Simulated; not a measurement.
**MnSe: parallel and opposed starts**

Wanted: the moments of MnSe and the energy of each order that was tried.

Program: an electronic-structure code. Level of theory: PBEsol with U = 4 eV on Mn d; plane-wave spin-polarised DFT, collinear, PAW, self-consistent single point; PAW set soft_1. Results are calculated unless marked as measured.

The database entry behind the starting cell differs from later determinations by our own check (about 0.4 % short), so it need not match the best structure at ambient conditions.

### Step 1. Starting point

It takes space group Fm-3m (No. 225, cubic). The conventional cell has a = 5.440 Å, b = 5.440 Å, c = 5.440 Å, α = 90.00°, β = 90.00°, γ = 90.00°. Nearest to Mn lie 6 Se at 2.72 Å. Nearest to Se lie 6 Mn at 2.72 Å. Farther neighbours and most contacts between anions are not listed.

### Step 2. Order 1, typed as ferro +

The first start has every moment pointing the same way.

File input.yaml:

```yaml
crystal:
  lattice:
    - [0.0, 2.72, 2.72]
    - [2.72, 0.0, 2.72]
    - [2.72, 2.72, 0.0]
  atoms:
    - { symbol: Mn, position: [0.0, 0.0, 0.0], spin: 4.5 }
    - { symbol: Se, position: [0.5, 0.5, 0.5] }
magnetization:
  spin_polarized: true
kpoints:
  mp_grid: { grid: [10, 10, 10] }
hamiltonian:
  xc: pbesol
  hubbard:
    sites: [{ species: Mn, l: d, u_eff: 4.0 }]
    projectors: ortho-atomic
  pseudopotentials: { kind: paw, paw: { folder: soft_1 }, xc_functional: pbe }
scf:
  occupations: { method: fermi_dirac, width: 0.05 }
checkpoint:
  write: ground.run
  compress: false
  write_wavefunctions: false
  write_every: 100000
```

Started as:

```console
> dft run input.yaml --threads 4 --pin off --max-ram 8192MiB --backend cpu --events-out ev --progress --plain --runs-dir out
```

Numbers of over 12 decimals in the logs are rounded to 6 here.

What it wrote:

```text
Engine: dft, x86_64-unknown-linux-gnu
Pseudopotentials: kind: paw
Pseudopotential: Mn, paw, valence charge 15, recommended cutoff 420 eV (normal), soft_1/Mn.paw
Pseudopotential: Se, paw, valence charge 16, recommended cutoff 420 eV (normal), soft_1/Se.paw
Functional definition: PBEsol
  exchange = pbesol_x
  correlation = pbesol_c
Crystal: 2 atoms, lattice volume = 40.247 Å³
Basis set: ecut = 420 eV, 749 PW (Γ)
Bands: 22, of which v1, the nominal top of the filled ones, is band 16 counted from 1 (15 counted from 0)
Symmetry: 48 space group operations
Space group: Fm-3m (ITA 225), of the structure as read, at distance tolerance 3.4e-5 Å
Magnetic group: BNS 225.116 (UNI 1618), of the structure as read, at distance tolerance 3.4e-5 Å
k-points: 47 of 1000
Non-local potential: Mn, projectors of the file, l = 0: 3, l = 1: 2, l = 2: 3, l = 3: 1
Non-local potential: Se, projectors of the file, l = 0: 2, l = 1: 2, l = 2: 3, l = 3: 1
PAW form: soft (Blöchl's): semilocal exchange-correlation on the pseudo side does not see the compensation charge
PAW frozen core: Mn, regenerated for the run's functional, and the local potential with it (the file was generated under x = pbe(κ = 0.804, μ = 0.219515), c = pbe(β = 0.066725))
PAW frozen core: Se, regenerated for the run's functional, and the local potential with it (the file was generated under x = pbe(κ = 0.804, μ = 0.219515), c = pbe(β = 0.066725))
PAW one-centre angular grid: Mn, 590 points (default); XC on 64 Gauss nodes
PAW one-centre angular grid: Se, 590 points (default); XC on 64 Gauss nodes
Initial density: superposition of atomic densities (chi_scale 0.1, normalization cell, long waves kept (reshape's long-wave potential 0.00 eV rms))
Starting moments: Σ|m| = 4.5 μB on 1 of 2 sites
Initial wavefunctions: pseudopotential atomic-orbital guess
Functional: x = pbesol(κ = 0.804, μ = 0.123457), c = pbesol(β = 0.046)
SCF iter   1: F=—  HF=-9293.990688 eV  |F-HF|=—  |Δ(HF+E_count)|=         —  Δρ=1.02e-1 (↑7.09e-2 ↓1.02e-1)  dr2=1.29e1  dr2_m=1.32e-1  M=4.165 μB ∫|m|=4.167 μB  β_m=0.30  ethr=3.10e-3  ⟨swp⟩=5.1  Hψ=8525  notcnv=0
preconditioner: auto → Kerker (q_TF=auto, 2.612 Å⁻¹)  [metal: Δε(μ)=0.006 eV  Ē_g=10.316 eV  σ=0.050 eV  W_gap=0.03  n_scr=14 (ndim 8)  ℏωp=21.1 eV  f_vac=0.000  D(μ)=3.16/eV (n_scr^D=26)]
spin=Collinear: Kerker preconditioning applied to the charge; magnetization (m = ρ↑ − ρ↓) channel mixes plain (no charge-response kernel on spin).
SCF iter   2: F=—  HF=-9292.539197 eV  |F-HF|=—  |Δ(HF+E_count)|=    1.45e0  Δρ=3.58e-2 (↑3.58e-2 ↓2.05e-2)  dr2=6.46e-1  dr2_m=1.80e-1  M=4.956 μB ∫|m|=4.959 μB  β_m=1.00  ethr=3.10e-3  ⟨swp⟩=2.9  Hψ=5130  notcnv=0  defer=30
SCF iter   3: F=—  HF=-9292.529423 eV  |F-HF|=—  |Δ(HF+E_count)|=   9.77e-3  Δρ=1.49e-2 (↑1.49e-2 ↓1.02e-2)  dr2=1.99e-1  dr2_m=9.44e-3  M=4.999 μB ∫|m|=5.003 μB  β_m=1.00  ethr=2.08e-3  ⟨swp⟩=2.1  Hψ=3189  notcnv=0  defer=52
SCF iter   4: F=—  HF=-9292.531929 eV  |F-HF|=—  |Δ(HF+E_count)|=   2.51e-3  Δρ=5.25e-3 (↑3.11e-3 ↓5.25e-3)  dr2=2.15e-2  dr2_m=1.61e-3  M=5.000 μB ∫|m|=5.002 μB  β_m=0.30  ethr=6.44e-4  ⟨swp⟩=3.5  Hψ=4073  notcnv=0  defer=52
Mixer restart at iter 4: flushing history
spin-set hold released at iteration 4 (site moments contracting): the magnetisation degrees of freedom join the quasi-Newton model from the next iteration; the mixer history was flushed
SCF iter   5: F=—  HF=-9292.580231 eV  |F-HF|=—  |Δ(HF+E_count)|=   4.83e-2  Δρ=4.39e-3 (↑2.80e-3 ↓4.39e-3)  dr2=1.72e-2  dr2_m=9.76e-4  M=5.000 μB ∫|m|=5.002 μB  β_m=0.65  ethr=6.93e-5  ⟨swp⟩=1.4  Hψ=2471  notcnv=0  defer=52
SCF iter   6: F=—  HF=-9292.624101 eV  |F-HF|=—  |Δ(HF+E_count)|=   4.39e-2  Δρ=1.21e-3 (↑1.21e-3 ↓7.89e-4)  dr2=5.34e-4  dr2_m=1.38e-4  M=5.000 μB ∫|m|=5.002 μB  β_m=0.60  ethr=5.56e-5  ⟨swp⟩=2.0  Hψ=4032  notcnv=0  defer=52
SCF iter   7: F=—  HF=-9292.623918 eV  |F-HF|=—  |Δ(HF+E_count)|=   1.84e-4  Δρ=4.62e-4 (↑3.38e-4 ↓4.62e-4)  dr2=2.40e-4  dr2_m=1.12e-5  M=5.000 μB ∫|m|=5.002 μB  β_m=0.76  ethr=1.72e-6  ⟨swp⟩=2.0  Hψ=4034  notcnv=0  defer=53
SCF iter   8: F=—  HF=-9292.624026 eV  |F-HF|=—  |Δ(HF+E_count)|=   1.08e-4  Δρ=1.38e-4 (↑1.38e-4 ↓1.37e-4)  dr2=2.56e-5  dr2_m=2.26e-7  M=5.000 μB ∫|m|=5.002 μB  β_m=0.88  ethr=7.73e-7  ⟨swp⟩=2.1  Hψ=2572  notcnv=0  defer=53
SCF iter   9: F=—  HF=-9292.624041 eV  |F-HF|=—  |Δ(HF+E_count)|=   1.48e-5  Δρ=4.15e-5 (↑4.15e-5 ↓4.02e-5)  dr2=2.98e-6  dr2_m=5.16e-8  M=5.000 μB ∫|m|=5.002 μB  β_m=0.94  ethr=8.27e-8  ⟨swp⟩=2.0  Hψ=2622  notcnv=0  defer=51
SCF iter  10: F=—  HF=-9292.624042 eV  |F-HF|=—  |Δ(HF+E_count)|=   1.33e-6  Δρ=1.40e-5 (↑1.32e-5 ↓1.40e-5)  dr2=3.60e-7  dr2_m=1.01e-9  M=5.000 μB ∫|m|=5.002 μB  β_m=0.97  ethr=9.61e-9  ⟨swp⟩=2.2  Hψ=2897  notcnv=0  defer=51
SCF iter  11: F=—  HF=-9292.624042 eV  |F-HF|=—  |Δ(HF+E_count)|=   1.78e-7  Δρ=4.66e-6 (↑4.66e-6 ↓3.66e-6)  dr2=2.32e-8  dr2_m=4.14e-10  M=5.000 μB ∫|m|=5.002 μB  β_m=0.80  ethr=3.23e-10  ⟨swp⟩=3.0  Hψ=5112  notcnv=0
SCF iter  12: F=-9292.624042 eV  HF=-9292.624042 eV  |F-HF|=3.60e-10  |Δ(HF+E_count)|=   4.30e-8  Δρ=2.03e-6 (↑2.03e-6 ↓1.25e-6)  dr2=3.11e-9  dr2_m=3.90e-10  M=5.000 μB ∫|m|=5.002 μB  ethr=7.48e-11  ⟨swp⟩=3.0  Hψ=5088  notcnv=0
SCF 1 converged in 12 iterations: F = -9292.624042 eV  dr2 = 3.11e-9
  greatest PAW one-centre occupation: 1.000 electrons in one spin orbital (limit 2), on the Mn atom at site 0 (counted from 0), in its partial waves of l = 1
SCF converged after 12 iterations
Magnetization: 5.0000 μB (18.0000 up, 13.0000 down)
Absolute magnetization: 5.0001 μB (∫|ρ↑−ρ↓|, with the PAW one-centre terms)
Spin contamination: 0.0148 ħ² per cell (⟨S²⟩ above its minimum at these occupations)
Per-site moments (μB) at R_I (Å): [(4.557010, 1.122), (0.081114, 1.122)]
Free energy (F): -9292.624042 eV
Harris-Foulkes:  -9292.624042 eV  (|F-HF|=3.60e-10)
Internal energy: -9292.623501 eV  (E = F + TS)
E sigma→0 (E₀):  -9292.623772 eV
Entropy (-TS):   -0.000541 eV (-0.270 meV/atom)
Fermi energy:    10.815551 eV
--- Per-component energies (eV) ---
  E_band       = -669.676425
  E_kinetic    = 422.962220
  E_local      = -4856.938849  (includes V_loc(G=0)·N_el)
  E_nonlocal   = 115.312724
  E_hartree    = 2214.328640
  E_xc         = -190.305884
  E_vxc        = -225.946058  (∫ρ·V_xc dr)
  E_hubbard    = 0.552261  (on-site DFT+U / exact-exchange correction)
  E_vhub       = -9.415928  (the Hubbard potential's part of the band-sum identity)
  E_paw        = -3388.696338  (= ΣΔE_a)
  E_vpaw       = -544.305237  (= ΣTr[D̂ρ^β])
  E_aug_tail   = -0.000285  (compensation charges beyond the density's cutoff)
  E_ewald      = -3611.016093
  E_core_change = 1.178102  (= ΣΔE_core)
  E_smearing   = -0.000541  (= −TS)
  E_closure    = -0.000000  (closes the sum)
  Σ components = -9292.624042   (vs F -9292.624042, Δ=0.00e0)
Occupation matrices written to <dir>
```

It took 1.9 s on 4 threads of Intel Xeon 6975P-C (Granite Rapids), shared host; peak memory 0.39 GiB; 4 s of CPU time.

Reading the cycles: dr2 is the Hartree energy of the density residual (eV), the measure of convergence; HF is the Harris–Foulkes estimate of the energy, which meets the free energy F at convergence.

Site moment by atom:

```tsv
atom	site moment (μB)
Mn1	4.56
Se2	0.08
```

The run ends ferromagnetic, with moments up to 4.56 μB.

### Step 3. Run 2 (antiferro q=(0,1/2,1/2) +−)

Wavevectors q are in fractions of the reciprocal vectors of the first cell as typed.

Opposed moments come next; the k mesh has the same density, so that energies compare.

The shells start from the occupation matrices of the lowest run so far, in the hope that the orders share one orbital state.

This order needs a doubled cell of 4 atoms.

File input.yaml:

```yaml
crystal:
  lattice:
    - [0.0, 2.72, 2.72]
    - [5.44, 0.0, 5.44]
    - [5.44, 2.72, 2.72]
  atoms:
    - { symbol: Mn, position: [0.0, 0.0, 0.0], spin: 4.5 }
    - { symbol: Mn, position: [0.0, 0.5, 0.0], spin: -4.5 }
    - { symbol: Se, position: [0.5, 0.0, 0.5] }
    - { symbol: Se, position: [0.5, 0.5, 0.5] }
magnetization:
  spin_polarized: true
kpoints:
  mp_grid: { grid: [10, 5, 10] }
hamiltonian:
  xc: pbesol
  hubbard:
    occupation_matrices:
      a0_more:
        matrix:
          - [0.9927, 0.0, 0.0, 0.0, 0.0]
          - [0.0, 0.998, 0.0, 0.0, 0.0]
          - [0.0, 0.0, 0.998, 0.0, 0.0]
          - [0.0, 0.0, 0.0, 0.9927, 0.0]
          - [0.0, 0.0, 0.0, 0.0, 0.998]
      a0_less:
        matrix:
          - [0.1051, 0.0, 0.0, 0.0, 0.0]
          - [0.0, 0.0233, 0.0, 0.0, 0.0]
          - [0.0, 0.0, 0.0233, 0.0, 0.0]
          - [0.0, 0.0, 0.0, 0.1051, 0.0]
          - [0.0, 0.0, 0.0, 0.0, 0.0233]
    sites:
      - { site: 0, l: d, u_eff: 4.0, starting_ns: [{ spin: up, occupation_matrix: a0_more }, { spin: down, occupation_matrix: a0_less }] }
      - { site: 1, l: d, u_eff: 4.0, starting_ns: [{ spin: up, occupation_matrix: a0_less }, { spin: down, occupation_matrix: a0_more }] }
    projectors: ortho-atomic
  pseudopotentials: { kind: paw, paw: { folder: soft_1 }, xc_functional: pbe }
scf:
  occupations: { method: fermi_dirac, width: 0.05 }
  lower_state_search: "off"
checkpoint:
  write: ground.run
  compress: false
  write_wavefunctions: false
  write_every: 100000
```

What it wrote:

```text
[...]
Crystal: 4 atoms, lattice volume = 80.495 Å³
Basis set: ecut = 420 eV, 1539 PW (Γ)
Bands: 43, of which v1, the nominal top of the filled ones, is band 31 counted from 1 (30 counted from 0)
Symmetry: 16 space group operations
[...]
k-points: 63 of 500
[...]
Starting moments: Σ|m| = 9 μB on 2 of 4 sites
Starting magnetic order: antiferromagnet; a translation exchanges its spin sublattices: spin-degenerate at every k-point
[...]
SCF iter   1: F=—  HF=-18588.221968 eV  |F-HF|=—  |Δ(HF+E_count)|=         —  Δρ=8.71e-2 (↑8.71e-2 ↓8.71e-2)  dr2=2.52e1  dr2_m=2.47e-1  M=0.000 μB ∫|m|=8.239 μB  β_m=0.30  ethr=3.10e-3  ⟨swp⟩=5.1  Hψ=9232  notcnv=0  defer=14
[...]
SCF iter   2: F=—  HF=-18585.198845 eV  |F-HF|=—  |Δ(HF+E_count)|=    3.02e0  Δρ=2.88e-2 (↑2.88e-2 ↓2.88e-2)  dr2=1.30e0  dr2_m=3.44e-1  M=0.000 μB ∫|m|=9.499 μB  β_m=1.00  ethr=3.10e-3  ⟨swp⟩=3.0  Hψ=6188  notcnv=0  defer=137
[...]
spin=Collinear: Resta preconditioning applied to the charge; magnetization (m = ρ↑ − ρ↓) channel mixes plain (no charge-response kernel on spin).
SCF iter   3: F=—  HF=-18585.130115 eV  |F-HF|=—  |Δ(HF+E_count)|=   6.87e-2  Δρ=1.24e-2 (↑1.24e-2 ↓1.24e-2)  dr2=3.98e-1  dr2_m=1.59e-2  M=0.000 μB ∫|m|=9.622 μB  β_m=1.00  ethr=2.10e-3  ⟨swp⟩=2.2  Hψ=3747  notcnv=0  defer=234
[...]
SCF iter  11: F=-18585.267166 eV  HF=-18585.267166 eV  |F-HF|=2.86e-8  |Δ(HF+E_count)|=   2.68e-8  Δρ=4.93e-6 (↑4.93e-6 ↓4.93e-6)  dr2=6.79e-8  dr2_m=6.04e-10  M=0.000 μB ∫|m|=9.743 μB  ethr=1.61e-10  ⟨swp⟩=3.1  Hψ=5669  notcnv=0
SCF 1 converged in 11 iterations: F = -18585.267166 eV  dr2 = 6.79e-8
[...]
SCF converged after 11 iterations
Magnetization: 0.0000 μB (31.0000 up, 31.0000 down)
Absolute magnetization: 9.7439 μB (∫|ρ↑−ρ↓|, with the PAW one-centre terms)
[...]
Per-site moments (μB) at R_I (Å): [(4.530366, 1.122000), (-4.530366, 1.122), (-0.024726, 1.122), (0.024726, 1.122000)]
Free energy (F): -18585.267166 eV
[...]
Internal energy: -18585.266613 eV  (E = F + TS)
E sigma→0 (E₀):  -18585.266889 eV
Entropy (-TS):   -0.000552 eV (-0.138 meV/atom)
Fermi energy:    10.757731 eV
[...]
--- Specified on-site occupations, and those of the state reported ---
  electrons in the specified blocks: 10.5190 specified, 10.5359 found
  site 0 (l=d) ↓: largest change of an orbital's occupation 0.0038; electrons 0.2801 specified, 0.2900 found; spectral distance 0.0052
  site 1 (l=d) ↑: largest change of an orbital's occupation 0.0038; electrons 0.2801 specified, 0.2900 found; spectral distance 0.0052
[...]
Occupation matrices written to <dir>
```

Run time: 2.1 s. Hardware: 4 threads; peak memory 0.68 GiB; 7.6 s of CPU time.

Site moment by atom:

```tsv
atom	site moment (μB)
Mn1	4.53
Mn2	-4.53
Se3	-0.02
Se4	0.02
```

The run ends antiferromagnetic, with moments up to 4.53 μB, 4.77 meV an atom below the first run in free energy.

### Step 4. Order 3, typed as antiferro q=(0,0,1/2) +−

The density is converged from the given moments; the state reached depends on that start.

To compare like with like, the orbital state of the lowest run so far is carried over.

This order needs a doubled cell of 4 atoms.

This run holds the same structure in another cell (b 7.693 → 3.847 Å, c 6.663 → 7.693 Å, α 30.0 → 60.0°, β 54.7 → 60.0°).

File input.yaml:

```yaml
crystal:
  lattice:
    - [0.0, 2.72, 2.72]
    - [2.72, 0.0, 2.72]
    - [5.44, 5.44, 0.0]
  atoms:
    - { symbol: Mn, position: [0.0, 0.0, 0.0], spin: 4.5 }
    - { symbol: Mn, position: [0.0, 0.0, 0.5], spin: -4.5 }
    - { symbol: Se, position: [0.5, 0.5, 0.25] }
    - { symbol: Se, position: [0.5, 0.5, 0.75] }
magnetization:
  spin_polarized: true
kpoints:
  mp_grid: { grid: [10, 10, 5] }
hamiltonian:
  xc: pbesol
  hubbard:
    occupation_matrices:
      a0_more:
        matrix:
          - [0.9923, 0.0, 0.0, 0.0, 0.0]
          - [0.0, 0.9976, 0.0, 0.0, 0.0]
          - [0.0, 0.0, 0.998, 0.0, 0.0]
          - [0.0, 0.0, 0.0, 0.9922, 0.0]
          - [0.0, 0.0, 0.0, 0.0, 0.9976]
      a0_less:
        matrix:
          - [0.1081, 0.0, 0.0, 0.0014, 0.0]
          - [0.0, 0.0257, 0.0, 0.0, 0.0]
          - [0.0, 0.0, 0.0241, 0.0, 0.0]
          - [0.0014, 0.0, 0.0, 0.1064, 0.0]
          - [0.0, 0.0, 0.0, 0.0, 0.0257]
    sites:
      - { site: 0, l: d, u_eff: 4.0, starting_ns: [{ spin: up, occupation_matrix: a0_more }, { spin: down, occupation_matrix: a0_less }] }
      - { site: 1, l: d, u_eff: 4.0, starting_ns: [{ spin: up, occupation_matrix: a0_less }, { spin: down, occupation_matrix: a0_more }] }
    projectors: ortho-atomic
  pseudopotentials: { kind: paw, paw: { folder: soft_1 }, xc_functional: pbe }
scf:
  occupations: { method: fermi_dirac, width: 0.05 }
  lower_state_search: "off"
checkpoint:
  write: ground.run
  compress: false
  write_wavefunctions: false
  write_every: 100000
```

What it wrote:

```text
[...]
Free energy (F): -18585.324464 eV
[...]
Internal energy: -18585.324464 eV  (E = F + TS)
E sigma→0 (E₀):  -18585.324464 eV
Entropy (-TS):   -0.000000 eV (-0.000 meV/atom)
Fermi energy:    10.829302 eV
[...]
--- Specified on-site occupations, and those of the state reported ---
  electrons in the specified blocks: 10.5354 specified, 10.5973 found
[...]
Occupation matrices written to <dir>
[key lines of the parts left out:]
SCF converged after 12 iterations
Magnetization: 0.0000 μB (31.0000 up, 31.0000 down)
```

Run time: 8.5 s. Hardware: 4 threads; peak memory 1.4 GiB; 32 s of CPU time.

Site moment by atom:

```tsv
atom	site moment (μB)
Mn1	4.46
Mn2	-4.46
Se3	0.00
Se4	0.00
```

The run ends antiferromagnetic, with moments up to 4.46 μB, 19.1 meV an atom below the first run in free energy.

(Part 1 of 2 ends here.)

[Logs and program files are shortened in this print: banners, set-up blocks, solver, clock and traceback lines can be left out without a mark of their own.]

[Logs are printed without paths, hosts, clocks, repeated set-up lines and the standing remarks that a program may print on its own settings, such as how far it seeks lower states.]

[Hosts, paths, dates, database ids (printed as entryN), source tags and the programs' standing remarks are cut or masked in the printed files.]

[Where a cell is said to come from a database of computed structures, the database is the Materials Project.]
